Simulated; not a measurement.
**Charge state +1 of Ga_Mg in Sr2MgMoO6 (I4/m)**

Wanted: the geometry of Ga_Mg at charge +1 in Sr2MgMoO6 (I4/m), and the states that it brings. We take a cell of 40 host atoms with 1 Mg taken out and 1 Ga put in.

Method: plane-wave PAW DFT, LDA; relaxation and single points of a defect supercell at fixed charge in a uniform background.

### Step 1. The starting structure

The cell holds 40 atoms: 8 Sr, 3 Mg, 1 Ga, 4 Mo and 24 O. Cell: a = 7.732 Å, b = 7.732 Å, c = 7.870 Å, α = 90.0°, β = 90.0°, γ = 90.0°. It derives from Sr2MgMoO6 (space group I4/m). Nearest the centre at fractional (0.500, 0.500, 0.500): Ga12 at 0.00 Å, O34 at 2.02 Å, O39 at 2.02 Å, O29 at 2.02 Å, O28 at 2.02 Å, O24 at 2.03 Å, O20 at 2.03 Å, Sr1 at 3.37 Å. The cell carries charge +1.

Screening for the image-charge correction: ε∞ = (4.87, 4.87, 4.93), ε0 = (22.91, 22.91, 19.23), computed on the host (DFPT, PBEsol, on the LDA cell), and a cell off the functional's own equilibrium shifts the ionic part.

The cell's shortest repeat is 7.7 Å.

### Step 2. Relaxing the atoms, LDA

Random displacements of about 0.05 Å break the site symmetry at the start, so that the relaxation can reach a distorted minimum if there is one. Forces are taken at the zone centre alone. The cell holds 1 electron fewer than the neutral one, with a uniform background that keeps it neutral on the whole.

Input file qp1.relax/input.yaml:

```yaml
crystal:
  lattice:
    - [5.46765979, 5.46765979, 0.0]
    - [-5.46765979, 5.46765979, 0.0]
    - [0.0, 0.0, 7.87005117]
  atoms:
    - { symbol: Sr, position: [0.25, 0.25, 0.25] }
    - { symbol: Sr, position: [0.25, 0.75, 0.75] }
    - { symbol: Sr, position: [0.75, 0.25, 0.75] }
    - { symbol: Sr, position: [0.75, 0.75, 0.25] }
    - { symbol: Sr, position: [0.25, 0.25, 0.75] }
    - { symbol: Sr, position: [0.25, 0.75, 0.25] }
    - { symbol: Sr, position: [0.75, 0.25, 0.25] }
    - { symbol: Sr, position: [0.75, 0.75, 0.75] }
    - { symbol: Mg, position: [0.0, 0.0, 0.5] }
    - { symbol: Mg, position: [0.0, 0.5, 0.0] }
    - { symbol: Mg, position: [0.5, 0.0, 0.0] }
    - { symbol: Ga, position: [0.5, 0.5, 0.5] }
    - { symbol: Mo, position: [0.0, 0.0, 0.0] }
    - { symbol: Mo, position: [0.0, 0.5, 0.5] }
    - { symbol: Mo, position: [0.5, 0.0, 0.5] }
    - { symbol: Mo, position: [0.5, 0.5, 0.0] }
    - { symbol: O, position: [0.0, 0.0, 0.75788614] }
    - { symbol: O, position: [0.0, 0.5, 0.25788614] }
    - { symbol: O, position: [0.5, 0.0, 0.25788614] }
    - { symbol: O, position: [0.5, 0.5, 0.75788614] }
    - { symbol: O, position: [0.0, 0.0, 0.24211386] }
    - { symbol: O, position: [0.0, 0.5, 0.74211386] }
    - { symbol: O, position: [0.5, 0.0, 0.74211386] }
    - { symbol: O, position: [0.5, 0.5, 0.24211386] }
    - { symbol: O, position: [0.25818293, 0.04199484, 0.5] }
    - { symbol: O, position: [0.25818293, 0.54199484, 0.0] }
    - { symbol: O, position: [0.75818293, 0.04199484, 0.0] }
    - { symbol: O, position: [0.75818293, 0.54199484, 0.5] }
    - { symbol: O, position: [0.24181707, 0.45800516, 0.5] }
    - { symbol: O, position: [0.24181707, 0.95800516, 0.0] }
    - { symbol: O, position: [0.74181707, 0.45800516, 0.0] }
    - { symbol: O, position: [0.74181707, 0.95800516, 0.5] }
    - { symbol: O, position: [0.45800516, 0.25818293, 0.0] }
    - { symbol: O, position: [0.45800516, 0.75818293, 0.5] }
    - { symbol: O, position: [0.95800516, 0.25818293, 0.5] }
    - { symbol: O, position: [0.95800516, 0.75818293, 0.0] }
    - { symbol: O, position: [0.04199484, 0.24181707, 0.0] }
    - { symbol: O, position: [0.04199484, 0.74181707, 0.5] }
    - { symbol: O, position: [0.54199484, 0.24181707, 0.5] }
    - { symbol: O, position: [0.54199484, 0.74181707, 0.0] }
  host:
    repeats: [1, 1, 1]
    atoms:
      - { symbol: Sr, position: [0.25, 0.25, 0.25] }
      - { symbol: Sr, position: [0.25, 0.75, 0.75] }
      # ... 38 more atoms of the perfect host
total_charge: 1
basis:
  ecutwfc: 420
  xc_grid: 2
hamiltonian:
  xc: lda
  pseudopotentials: { kind: paw, paw: { folder: soft_1 }, xc_functional: pbe }
kpoints:
  mp_grid: { grid: [1, 1, 1] }
scf:
  occupations: { method: fixed }
  max_iter: 80
output:
  forces: true
  charged_corrections:
    epsilon: [4.87, 4.87, 4.93]
    static_epsilon: [22.91, 22.91, 19.23]
    defect_position: [0.5, 0.5, 0.5]
relax:
  f_tol: 0.03
  max_steps: 80
  random_displacement: { amplitude: 0.05, seed: 2985 }
checkpoint:
  write: "../qp1.relax.run"
  compress: false
  write_wavefunctions: true
  write_every: 100000
```

Run with:

```console
dft run input.yaml --threads 4 --pin off --max-ram 15073MiB --backend cpu --events-out ev --progress --plain --runs-dir out
```

Numbers of over 12 decimals in the logs are rounded to 6 here.

Output:

```text
[... repeated set-up lines and file paths are left out, and long positions are rounded to six places ...]
Engine: dft, aarch64-unknown-linux-gnu
Pseudopotentials: kind: paw
Pseudopotential: Sr, paw, valence charge 10, recommended cutoff 420 eV (normal), soft_1/Sr.paw
Pseudopotential: Mg, paw, valence charge 10, recommended cutoff 420 eV (normal), soft_1/Mg.paw
Pseudopotential: Ga, paw, valence charge 13, recommended cutoff 420 eV (normal), soft_1/Ga.paw
Pseudopotential: Mo, paw, valence charge 14, recommended cutoff 420 eV (normal), soft_1/Mo.paw
Pseudopotential: O, paw, valence charge 6, recommended cutoff 420 eV (normal), soft_1/O.paw
Functional definition: SPW92
  exchange = slater_x
  correlation = pw_c
Crystal: 40 atoms, lattice volume = 470.555 Å³
Basis set: ecut = 420 eV, 9167 PW (Γ), exchange–correlation on 108×108×108 points (8 copies of the dense FFT grid, shifted against one another)
Bands: 201, of which v1, the nominal top of the filled ones, is band 161 counted from 1 (160 counted from 0)
Symmetry: 1 space group operations
k-points: 1
Non-local potential: Sr, projectors of the file, l = 0: 3, l = 1: 2, l = 2: 2
Non-local potential: Mg, projectors of the file, l = 0: 3, l = 1: 2, l = 2: 1
Non-local potential: Ga, projectors of the file, l = 0: 2, l = 1: 2, l = 2: 3, l = 3: 1
Non-local potential: Mo, projectors of the file, l = 0: 3, l = 1: 2, l = 2: 2, l = 3: 1
Non-local potential: O, projectors of the file, l = 0: 2, l = 1: 2, l = 2: 1
PAW form: soft (Blöchl's): semilocal exchange-correlation on the pseudo side does not see the compensation charge
PAW frozen core: Sr, regenerated for the run's functional, and the local potential with it (the file was generated under x = pbe(κ = 0.804, μ = 0.219515), c = pbe(β = 0.066725))
PAW frozen core: Mg, regenerated for the run's functional, and the local potential with it (the file was generated under x = pbe(κ = 0.804, μ = 0.219515), c = pbe(β = 0.066725))
PAW frozen core: Ga, regenerated for the run's functional, and the local potential with it (the file was generated under x = pbe(κ = 0.804, μ = 0.219515), c = pbe(β = 0.066725))
PAW frozen core: Mo, regenerated for the run's functional, and the local potential with it (the file was generated under x = pbe(κ = 0.804, μ = 0.219515), c = pbe(β = 0.066725))
PAW frozen core: O, regenerated for the run's functional, and the local potential with it (the file was generated under x = pbe(κ = 0.804, μ = 0.219515), c = pbe(β = 0.066725))
PAW one-centre angular grid: Sr, 110 points (default); XC on 64 Gauss nodes
PAW one-centre angular grid: Mg, 110 points (default); XC on 64 Gauss nodes
PAW one-centre angular grid: Ga, 590 points (default); XC on 64 Gauss nodes
PAW one-centre angular grid: Mo, 590 points (default); XC on 64 Gauss nodes
PAW one-centre angular grid: O, 110 points (default); XC on 64 Gauss nodes
Initial density: superposition of atomic densities (chi_scale 0.1, normalization cell, long waves kept (reshape's long-wave potential 0.05 eV rms))
Initial wavefunctions: pseudopotential atomic-orbital guess
Functional: x = slater, c = lda
SCF iter   1: F=—  HF=-69751.678961 eV  |F-HF|=—  |Δ(HF+E_count)|=         —  Δρ=1.07e-1  dr2=1.05e2  ethr=3.10e-3  ⟨swp⟩=6.0  Hψ=770  notcnv=0  defer=33
preconditioner: auto → Resta (q_TF=auto, 2.561 Å⁻¹)  ε∞=4.2  [insulator: Δε(μ)=4.260 eV  Ē_g=15.015 eV  n_scr=130 (ndim 8)  ℏωp=27.1 eV  f_vac=0.000  ε∞_Penn≈4.2]
SCF iter   2: F=—  HF=-69725.683864 eV  |F-HF|=—  |Δ(HF+E_count)|=    2.60e1  Δρ=4.72e-2  dr2=8.92e0  ethr=3.10e-3  ⟨swp⟩=4.0  Hψ=459  notcnv=0  defer=36
SCF iter   3: F=—  HF=-69723.181090 eV  |F-HF|=—  |Δ(HF+E_count)|=    2.50e0  Δρ=1.98e-2  dr2=1.99e0  ethr=2.77e-3  ⟨swp⟩=2.0  Hψ=291  notcnv=0  defer=38
SCF iter   4: F=—  HF=-69722.716932 eV  |F-HF|=—  |Δ(HF+E_count)|=   4.64e-1  Δρ=8.72e-3  dr2=3.85e-1  ethr=6.18e-4  ⟨swp⟩=3.0  Hψ=273  notcnv=0  defer=38
SCF iter   5: F=—  HF=-69722.667940 eV  |F-HF|=—  |Δ(HF+E_count)|=   4.90e-2  Δρ=5.16e-3  dr2=1.37e-1  ethr=1.20e-4  ⟨swp⟩=3.0  Hψ=366  notcnv=0  defer=38
SCF iter   6: F=—  HF=-69722.646439 eV  |F-HF|=—  |Δ(HF+E_count)|=   2.15e-2  Δρ=1.66e-3  dr2=1.31e-2  ethr=4.25e-5  ⟨swp⟩=3.0  Hψ=242  notcnv=0  defer=38
SCF iter   7: F=—  HF=-69722.644996 eV  |F-HF|=—  |Δ(HF+E_count)|=   1.44e-3  Δρ=8.80e-4  dr2=6.34e-3  ethr=4.06e-6  ⟨swp⟩=2.0  Hψ=348  notcnv=0  defer=38
SCF iter   8: F=—  HF=-69722.644089 eV  |F-HF|=—  |Δ(HF+E_count)|=   9.07e-4  Δρ=3.59e-4  dr2=1.08e-3  ethr=1.97e-6  ⟨swp⟩=2.0  Hψ=239  notcnv=0  defer=38
SCF iter   9: F=—  HF=-69722.643926 eV  |F-HF|=—  |Δ(HF+E_count)|=   1.62e-4  Δρ=1.10e-4  dr2=7.67e-5  ethr=3.34e-7  ⟨swp⟩=2.0  Hψ=237  notcnv=0  defer=38
SCF iter  10: F=-69722.643912 eV  HF=-69722.643917 eV  |F-HF|=5.10e-6  |Δ(HF+E_count)|=   9.49e-6  Δρ=3.16e-5  dr2=5.68e-6  ethr=6.99e-9  ⟨swp⟩=4.0  Hψ=657  notcnv=0
SCF 1 converged in 10 iterations: F = -69722.643912 eV  dr2 = 5.68e-6
  greatest PAW one-centre occupation: 1.000 electrons in one spin orbital (limit 2), on the Mg atom at site 10 (counted from 0), in its partial waves of l = 1
relax step   1: F+E_penalty+E_count = -69722.64391180 eV  Δ(F+E_penalty+E_count) = +0.000e0 eV  max|allowed force component| = 2.677e0 eV/Å  Δτ_max = 0.0000 Å  (10 SCF iters, dr2 threshold 2.25e-5 eV, accepted)
[... the SCF cycles and remarks between the steps are left out from here to the last step ...]
relax step   2: F+E_penalty+E_count = -69723.28808118 eV  Δ(F+E_penalty+E_count) = -6.442e-1 eV  max|allowed force component| = 1.267e0 eV/Å  Δτ_max = 0.1950 Å  (7 SCF iters, dr2 threshold 1.00e-4 eV, accepted)
relax step   3: F+E_penalty+E_count = -69723.48786749 eV  Δ(F+E_penalty+E_count) = -1.998e-1 eV  max|allowed force component| = 4.088e-1 eV/Å  Δτ_max = 0.2000 Å  (7 SCF iters, dr2 threshold 1.00e-4 eV, accepted)
relax step   4: F+E_penalty+E_count = -69723.66579921 eV  Δ(F+E_penalty+E_count) = -1.779e-1 eV  max|allowed force component| = 7.771e-2 eV/Å  Δτ_max = 0.1402 Å  (7 SCF iters, dr2 threshold 1.74e-5 eV, accepted)
SCF iter   1: F=—  HF=-69723.669468 eV  |F-HF|=—  |Δ(HF+E_count)|=         —  Δρ=9.76e-4  dr2=5.78e-3  ethr=9.57e-6  ⟨swp⟩=5.0  Hψ=398  notcnv=0  defer=38
SCF iter   2: F=—  HF=-69723.668505 eV  |F-HF|=—  |Δ(HF+E_count)|=   9.62e-4  Δρ=5.71e-4  dr2=1.21e-3  ethr=1.80e-6  ⟨swp⟩=2.0  Hψ=264  notcnv=0  defer=38
SCF iter   3: F=—  HF=-69723.668267 eV  |F-HF|=—  |Δ(HF+E_count)|=   2.39e-4  Δρ=2.56e-4  dr2=4.34e-4  ethr=3.75e-7  ⟨swp⟩=2.0  Hψ=292  notcnv=0  defer=37
SCF iter   4: F=—  HF=-69723.668194 eV  |F-HF|=—  |Δ(HF+E_count)|=   7.25e-5  Δρ=6.13e-5  dr2=1.49e-5  ethr=1.35e-7  ⟨swp⟩=2.0  Hψ=268  notcnv=0  defer=34
SCF iter   5: F=—  HF=-69723.667579 eV  |F-HF|=—  |Δ(HF+E_count)|=   6.15e-4  Δρ=5.12e-5  dr2=1.19e-5  ethr=4.61e-9  ⟨swp⟩=2.0  Hψ=292  notcnv=0  defer=34
SCF iter   6: F=—  HF=-69723.667577 eV  |F-HF|=—  |Δ(HF+E_count)|=   2.13e-6  Δρ=9.13e-6  dr2=3.43e-7  ethr=3.69e-9  ⟨swp⟩=2.0  Hψ=292  notcnv=0  defer=34
SCF iter   7: F=-69723.667577 eV  HF=-69723.667577 eV  |F-HF|=1.68e-8  |Δ(HF+E_count)|=   2.58e-8  Δρ=3.19e-6  dr2=4.37e-8  ethr=3.11e-11  ⟨swp⟩=4.0  Hψ=660  notcnv=0
SCF 5 converged in 7 iterations: F = -69723.667577 eV  dr2 = 4.37e-8
relax step   5: F+E_penalty+E_count = -69723.66757726 eV  Δ(F+E_penalty+E_count) = -1.778e-3 eV  max|allowed force component| = 4.568e-3 eV/Å  Δτ_max = 0.0123 Å  (7 SCF iters, accepted)
NSCF: frozen V_eff on 1 k-points
the band table was solved once a step of the walk had ended and its energy, with any forces and stress, was formed, with the checks that follow a solve (976 applications of the Hamiltonian). They found nothing against the state; [...]
SCF converged after 7 iterations
Free energy (F): -69723.667577 eV
Harris-Foulkes:  -69723.667577 eV  (|F-HF|=1.68e-8)
Internal energy: -69723.667577 eV  (E = F + TS)
E sigma→0 (E₀):  -69723.667577 eV
Fermi energy:    9.523800 eV
--- Per-component energies (eV) ---
  E_band       = -1840.737950
  E_kinetic    = 7928.641410
  E_local      = -22440.753041  (includes V_loc(G=0)·N_el)
  E_nonlocal   = 4286.710710
  E_hartree    = 7738.369021
  E_xc         = -3935.171252
  E_vxc        = -4472.436965  (∫ρ·V_xc dr)
  E_paw        = -39534.910666  (= ΣΔE_a)
  E_vpaw       = -2619.657820  (= ΣTr[D̂ρ^β])
  E_aug_tail   = 0.018889  (compensation charges beyond the density's cutoff)
  E_ewald      = -23775.323024
  E_core_change = 8.750376  (= ΣΔE_core)
  E_smearing   = -0.000000  (= −TS)
  E_closure    = -0.000000  (closes the sum)
  E_deformation_potential = 20.220612  (in the stress; not in F)
  Σ components = -69723.667577   (vs F -69723.667577, Δ=0.00e0)
--- Forces (eV/Å), atoms counted from 1 ---
  atom   1  Sr     0.00050816    -0.00073139    -0.00212930
  atom   2  Sr    -0.00034403    -0.00183687     0.00201834
  atom   3  Sr    -0.00023573     0.00055260     0.00281514
  atom   4  Sr    -0.00082951    -0.00005935    -0.00222154
  atom   5  Sr     0.00134342    -0.00015674     0.00182636
  atom   6  Sr     0.00055022    -0.00069271    -0.00215950
  atom   7  Sr    -0.00076654    -0.00058709    -0.00313326
  atom   8  Sr    -0.00150302    -0.00026989     0.00321145
  atom   9  Mg    -0.00034523     0.00018737     0.00147986
  atom  10  Mg     0.00005485    -0.00089267    -0.00030774
  atom  11  Mg     0.00011336     0.00060163    -0.00073416
  atom  12  Ga     0.00076530    -0.00023899    -0.00067555
  atom  13  Mo     0.00172346    -0.00149656    -0.00068556
  atom  14  Mo    -0.00158192     0.00130511    -0.00251964
  atom  15  Mo     0.00208009     0.00240529    -0.00014800
  atom  16  Mo    -0.00081073     0.00023722     0.00044880
  atom  17  O      0.00022193    -0.00003468    -0.00175538
  atom  18  O      0.00063654    -0.00066591     0.00048186
  atom  19  O      0.00014469     0.00155519     0.00089109
  atom  20  O     -0.00122350    -0.00010754     0.00308799
  atom  21  O     -0.00067486    -0.00026527     0.00178616
  atom  22  O      0.00115862     0.00004364    -0.00090715
  atom  23  O     -0.00051922     0.00114609    -0.00027891
  atom  24  O     -0.00039115     0.00046078    -0.00193025
  atom  25  O      0.00116340    -0.00153235    -0.00050488
  atom  26  O      0.00043710    -0.00055360    -0.00106614
  atom  27  O     -0.00117946    -0.00010927    -0.00079224
  atom  28  O     -0.00439753    -0.00236193     0.00176311
  atom  29  O      0.00456630     0.00304718     0.00052783
  atom  30  O      0.00060182     0.00011990    -0.00007795
  atom  31  O      0.00169405     0.00234552    -0.00138176
  atom  32  O      0.00168575     0.00069717    -0.00015363
  atom  33  O      0.00201383    -0.00128451    -0.00016833
  atom  34  O      0.00060766    -0.00421892     0.00162445
  atom  35  O      0.00010624    -0.00072483    -0.00001405
  atom  36  O     -0.00064025    -0.00042149     0.00002255
  atom  37  O     -0.00081863     0.00114876    -0.00008498
  atom  38  O     -0.00105109    -0.00122033     0.00008800
  atom  39  O     -0.00437438     0.00396803     0.00174713
  atom  40  O     -0.00057472     0.00074171    -0.00001093
  max |Σ_I F_I| component: 1.00e-4 eV/Å
--- Charged-cell corrections in eV (Makov–Payne, q = +1.000 e, ε = [22.910, 22.910, 19.230]) ---
  F (periodic)     = -69723.667577  (uncorrected; the corrections below are reported, never added to it)
  E_corr1          = +0.121069  (monopole, q²α_M/2ε̄L, of the cell on which ε is isotropic)
  F Makov-Payne    = -69723.546508  (F + E_corr1; no measured alignment; for a localised charge, not one spread in a band: unchecked)
  no potential alignment in this run, which stands beside a crystal: run the host's input off dft write-host-input, and read the two finished runs by dft place-levels (neither reads a slab, a wire or a sheet, whose cell leaves a vacuum)
--- Band table (eV) ---
  k-point 0: bands = ["-61.6551", "-61.6317", "-61.6317", "-52.0514", [... 193 left out ...] "18.0592", "18.1260", "18.1788", "18.1795"]
--- Relaxed structure (5 steps of the walk, 5 accepted, 0 SCFs on fresh bases) ---
  F+E_penalty+E_count = -69723.66757726 eV   max|allowed force component| = 4.568e-3 eV/Å
  atoms:
    - { symbol: Sr, position: [0.248496, 0.248000, 0.249580] }
    - { symbol: Sr, position: [0.247957, 0.751855, 0.751998] }
    - { symbol: Sr, position: [0.752302, 0.248496, 0.752576] }
    - { symbol: Sr, position: [0.751756, 0.752430, 0.248726] }
    - { symbol: Sr, position: [0.248439, 0.248031, 0.752726] }
    - { symbol: Sr, position: [0.247912, 0.751876, 0.248813] }
    - { symbol: Sr, position: [0.752491, 0.248559, 0.249569] }
    - { symbol: Sr, position: [0.751837, 0.752453, 0.751795] }
    - { symbol: Mg, position: [0.000157, 0.000210, 0.500716] }
    - { symbol: Mg, position: [0.000121, 0.500232, 0.000749] }
    - { symbol: Mg, position: [0.500112, 0.000183, 0.000716] }
    - { symbol: Ga, position: [0.500156, 0.500179, 0.500710] }
    - { symbol: Mo, position: [0.000120, 0.000219, 0.000729] }
    - { symbol: Mo, position: [0.000163, 0.500227, 0.500753] }
    - { symbol: Mo, position: [0.500082, 0.000178, 0.500694] }
    - { symbol: Mo, position: [0.500150, 0.500167, 0.000723] }
    - { symbol: O, position: [-0.001083, 0.000440, 0.758548] }
    - { symbol: O, position: [0.001006, 0.500351, 0.260465] }
    - { symbol: O, position: [0.498743, -0.000135, 0.260415] }
    - { symbol: O, position: [0.501164, 0.499795, 0.752606] }
    - { symbol: O, position: [0.001356, -1.0594295487508214e-6, 0.242928] }
    - { symbol: O, position: [-0.000897, 0.500176, 0.741036] }
    - { symbol: O, position: [0.501338, 0.000289, 0.740983] }
    - { symbol: O, position: [0.499118, 0.500505, 0.248794] }
    - { symbol: O, position: [0.260286, 0.041464, 0.501931] }
    - { symbol: O, position: [0.260346, 0.545368, -0.000153] }
    - { symbol: O, position: [0.758629, 0.044565, 0.001915] }
    - { symbol: O, position: [0.751430, 0.543257, 0.499739] }
    - { symbol: O, position: [0.248848, 0.457182, 0.501663] }
    - { symbol: O, position: [0.241584, 0.955827, -0.000421] }
    - { symbol: O, position: [0.739877, 0.454962, 0.001701] }
    - { symbol: O, position: [0.739978, 0.959235, 0.499526] }
    - { symbol: O, position: [0.454893, 0.260409, 0.000854] }
    - { symbol: O, position: [0.457131, 0.751470, 0.500993] }
    - { symbol: O, position: [0.959114, 0.260380, 0.500604] }
    - { symbol: O, position: [0.955729, 0.758734, 0.000642] }
    - { symbol: O, position: [0.044476, 0.241696, 0.000849] }
    - { symbol: O, position: [0.041335, 0.740086, 0.500948] }
    - { symbol: O, position: [0.543217, 0.248900, 0.500321] }
    - { symbol: O, position: [0.545296, 0.739939, 0.000452] }
```

Run time: 11 s. Hardware: 4 threads of Arm Neoverse V2, shared host; peak memory 0.65 GiB.

The steps of the relaxation:

```
step  energy less that of the first step (eV)  largest force component (eV/Å)
   1                                   0.0000                          2.6775
   2                                  -0.6442                          1.2667
   3                                  -0.8440                          0.4088
   4                                  -1.0219                          0.0777
   5                                  -1.0237                          0.0046
```

The atoms that moved most (Å, from the sites as typed, ahead of the random displacement, the mean shift of all atoms taken out):

```
atom      dx      dy      dz  length
 O29   0.043   0.032   0.007   0.054
 O28  -0.043  -0.032  -0.008   0.054
 O34   0.032  -0.043   0.002   0.054
 O39  -0.032   0.044  -0.003   0.054
 O20   0.008   0.003  -0.047   0.048
 O24  -0.007  -0.004   0.047   0.048
 O31   0.006  -0.029   0.008   0.031
 O26  -0.006   0.028  -0.007   0.030
```

Final coordinates:

```xyz
40
Lattice="5.4677 5.4677 0.0000 -5.4677 5.4677 0.0000 0.0000 0.0000 7.8701" Properties=species:S:1:pos:R:3 pbc="T T T"
Sr    0.0027    2.7147    1.9642
Sr   -2.7551    5.4666    5.9183
Sr    2.7546    5.4720    5.9228
Sr   -0.0037    8.2244    1.9575
Sr    0.0022    2.7145    5.9240
Sr   -2.7555    5.4665    1.9582
Sr    2.7553    5.4734    1.9641
Sr   -0.0034    8.2249    5.9167
Mg   -0.0003    0.0020    3.9407
Mg   -2.7344    2.7358    0.0059
Mg    2.7334    2.7354    0.0056
Ga   -0.0001    5.4695    3.9406
Mo   -0.0005    0.0019    0.0057
Mo   -2.7342    2.7360    3.9410
Mo    2.7333    2.7353    3.9405
Mo   -0.0001    5.4694    0.0057
O    -0.0083   -0.0035    5.9698
O    -2.7302    2.7413    2.0499
O     2.7277    2.7262    2.0495
O     0.0075    5.4729    5.9230
O     0.0074    0.0074    1.9119
O    -2.7397    2.7299    5.8320
O     2.7396    2.7427    5.8316
O    -0.0076    5.4656    1.9580
O     1.1964    1.6499    3.9502
O    -1.5584    4.4054   -0.0012
O     3.9043    4.3916    0.0151
O     1.1382    7.0789    3.9330
O    -1.1391    3.8603    3.9481
O    -3.9052    6.5470   -0.0033
O     1.5578    6.5330    0.0134
O    -1.1988    9.2907    3.9313
O     1.0634    3.9110    0.0067
O    -1.6093    6.6082    3.9428
O     3.8204    6.6678    3.9398
O     1.0771    9.3741    0.0051
O    -1.0783    1.5647    0.0067
O    -3.8205    4.2725    3.9425
O     1.6092    4.3310    3.9375
O    -1.0642    7.0272    0.0036
```

The largest force component ends at 0.0046 eV/Å, within the tolerance of 0.03 eV/Å. The energy fell by 1.02 eV, counted from the randomly displaced start.

Neighbours of Ga12 at the end:

```
atom  distance (Å)
 O28         1.971
 O39         1.971
 O34         1.971
 O29         1.971
 O20         1.982
 O24         1.983
 Sr1         3.390
 Sr8         3.391
 Sr7         3.391
 Sr2         3.391
 Sr3         3.394
 Sr4         3.394
 Sr6         3.394
 Sr5         3.395
```

(Part 1 of 2 ends here.)

[Logs are printed without paths, hosts, clocks, repeated set-up lines and the standing remarks that a program may print on its own settings, such as how far it seeks lower states.]

[Hosts, paths, dates, database ids (printed as entryN), source tags and the programs' standing remarks are cut or masked in the printed files.]

[A defect's name tells the site on which it was built; relaxed atoms can leave that site.]

[For some hosts the program warned that the k-mesh of the response run may be too coarse for force constants and the static dielectric constant; such warnings are not shown here.]
